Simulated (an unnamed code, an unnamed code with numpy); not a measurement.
# BaTe: doping and the phonons, part 4 of 4

Aim: how do added electrons or holes change the phonons of BaTe? The cell was relaxed beforehand at this level; its volume lies 10.0 % under that of the starting entry.

unnamed code; DFT LDA, scalar-relativistic, plane waves, PAW.

So far, highest frequency (cm⁻¹): step 4 (phonons, charge -0.2 e/cell) 111; step 6 (charge -0.08 e/cell) 113; step 10 (charge 0 e/cell) 131; step 14 (charge 0.08 e/cell) 106. The relaxed cell has a = 4.115 Å (conventional setting).

### 16. Phonons, charge 0.2 e/cell

Input file input.yaml:

```yaml
crystal:
  lattice:
    - [4.1149485534, 0.0, 0.0]
    - [0.0, 4.1149485534, 0.0]
    - [0.0, 0.0, 4.1149485534]
  atoms:
    - { symbol: Ba, position: [0.0, 0.0, 0.0] }
    - { symbol: Te, position: [0.5, 0.5, 0.5] }
total_charge: 0.2
kpoints:
  mp_grid: { grid: [8, 8, 8] }
hamiltonian:
  xc: lda
scf:
  occupations: { method: fermi_dirac, width: 0.1 }
  n_extra_bands: 8
output:
  eigenvalues: true
phonons:
  method: dfpt
  qmesh: [2, 2, 2]
  temperatures: { t_max: 1000, t_step: 50 }
  qpath:
    path:
      - [[0.0, 0.0, 0.0], [0.0, 0.5, 0.0], [0.5, 0.5, 0.0], [0.0, 0.0, 0.0], [0.5, 0.5, 0.5], [0.0, 0.5, 0.0]]
      - [[0.5, 0.5, 0.5], [0.5, 0.5, 0.0]]
    npoints: 10
```

The run is started by

```
> dft run input.yaml --threads 4 --pin off --max-ram 8192MiB --backend cpu --events-out ev --progress --plain --runs-dir out
```

Numbers of over 12 decimals in the logs are rounded to 6 here.

Log:

```text
[...]
Crystal: 2 atoms, lattice volume = 69.678 Å³
Basis set: ecut = 420 eV, 1357 PW (Γ), exchange–correlation on 60×60×60 points (8 copies of the dense FFT grid, shifted against one another)
Bands: 21, of which v1, the nominal top of the filled ones, is band 13 counted from 1 (12 counted from 0)
Symmetry: 48 space group operations
k-points: 35 of 512
[...]
k-point 34: bands = [... 9 lower, -0.3062, 6.1360, 6.1360, 6.1360, 14.5233, 14.5233, 14.5233, 16.4704, ... 4 higher]
[...]
ASR residual: 1.419e-4 → 0.000e0 eV/Å²; symmetrization residual: 3.545e-5 eV/Å²
  ASR residual per site (eV/Å²): 2.96e-6 1.42e-4
  Γ frequencies (cm⁻¹): 0.00 0.00 0.00 87.38 87.38 87.38
--- Phonons (arbitrary-q DFPT): 4 irreducible q on the 2×2×2 mesh ---
[...]
interpolated dispersion: 62 rows × 6 modes
[...]
[key lines of the parts left out:]
SCF converged after 9 iterations
Free energy (F): -12612.018045 eV
Fermi energy:    8.946166 eV
```

Elapsed: 31 s, on 4 threads of Arm Neoverse V2, shared host; peak memory 0.75 GiB.

### 17. The series

This step: DFT LDA, scalar-relativistic, plane waves, PAW (unnamed code with numpy post-processing).

At the cell of the ground state; adiabatic phonons, no LO-TO term. Series, by row:

```
cell charge x on a uniform background (positive: holes) (e/cell)  carriers (cm^-3)  pressure change (GPa)  gap between the band sets (eV)  Fermi level - valence top (eV)  largest force component (eV/Å)  highest Γ mode (cm⁻¹)  lowest optical Γ mode (cm⁻¹)  lowest mode off Γ (cm⁻¹)
                                                            -0.2           2.87e21                 -2.255                          0.5738                           1.211                               0                   89.1                          89.1                      40.7
                                                           -0.08           1.15e21                 -0.964                          0.5488                           0.935                               0                   84.5                          84.5                        33
                                                           -0.02           2.87e20                  -0.25                          0.5368                          0.6133                               0                   79.1                          79.1                      27.5
                                                               0                 0                  0.004                          0.5341                               -                               0                   75.8                          75.8                      25.5
                                                            0.02           2.87e20                  0.173                           0.549                         -0.0276                               0                   77.1                          77.1                      27.3
                                                            0.08           1.15e21                  0.694                           0.596                         -0.2325                               0                   81.3                          81.3                      31.8
                                                             0.2           2.87e21                  1.749                          0.6881                          -0.396                               0                   87.4                          87.4                      37.9
```

Frequency against cell charge x on a uniform background (positive: holes):

```
cell charge x on a uniform background (positive: holes) (e/cell)  highest Γ mode (cm⁻¹)  lowest optical Γ mode (cm⁻¹)  lowest mode off Γ (cm⁻¹)
                                                          -0.200                   89.1                          89.1                      40.7
                                                          -0.080                   84.5                          84.5                        33
                                                          -0.020                   79.1                          79.1                      27.5
                                                           0.000                   75.8                          75.8                      25.5
                                                           0.020                   77.1                          77.1                      27.3
                                                           0.080                   81.3                          81.3                      31.8
                                                           0.200                   87.4                          87.4                      37.9
```

### 18. Results

```
cell charge x on a uniform background (positive: holes) (e/cell), first and last : -0.2 and 0.2
pressure change (GPa), first and last                                            : -2.255 and 1.749
gap between the band sets (eV), first and last                                   : 0.5738 and 0.6881
Fermi level - valence top (eV), first and last                                   : 1.211 and -0.396
highest Γ mode (cm⁻¹), first and last                                            : 89.1 and 87.4
lowest optical Γ mode (cm⁻¹), first and last                                     : 89.1 and 87.4
lowest mode off Γ (cm⁻¹), first and last                                         : 40.7 and 37.9
```

**Reading.** With electrons at 2.9e21 cm⁻³ the highest zone-centre frequency rises by 17.5 %. With holes at 2.9e21 cm⁻³ the highest zone-centre frequency rises by 15.3 %. The highest zone-centre frequency goes from 76 to 87 cm⁻¹ at the last point. The lowest frequency off the zone centre on the q-mesh goes from 26 to 38 cm⁻¹ at the last point. Frequencies are ranked by size, not followed by pattern, so where modes cross a single mode can soften far more than these figures show. The ions stay at the places of the neutral crystal. The added charge is neutralised by a uniform background, so no dopant atoms are present, and the pressure of such a cell depends on that convention. Spin–orbit coupling is left out, which can shift and split bands of the heavier elements.

[Launcher and loader lines and one remark on files are left out of these logs.]

[Logs are printed without paths, hosts, clocks, repeated set-up lines and the standing remarks that a program may print on its own settings, such as how far it seeks lower states.]

[Hosts, paths, dates, database ids (printed as entryN), source tags and the programs' standing remarks are cut or masked in the printed files.]
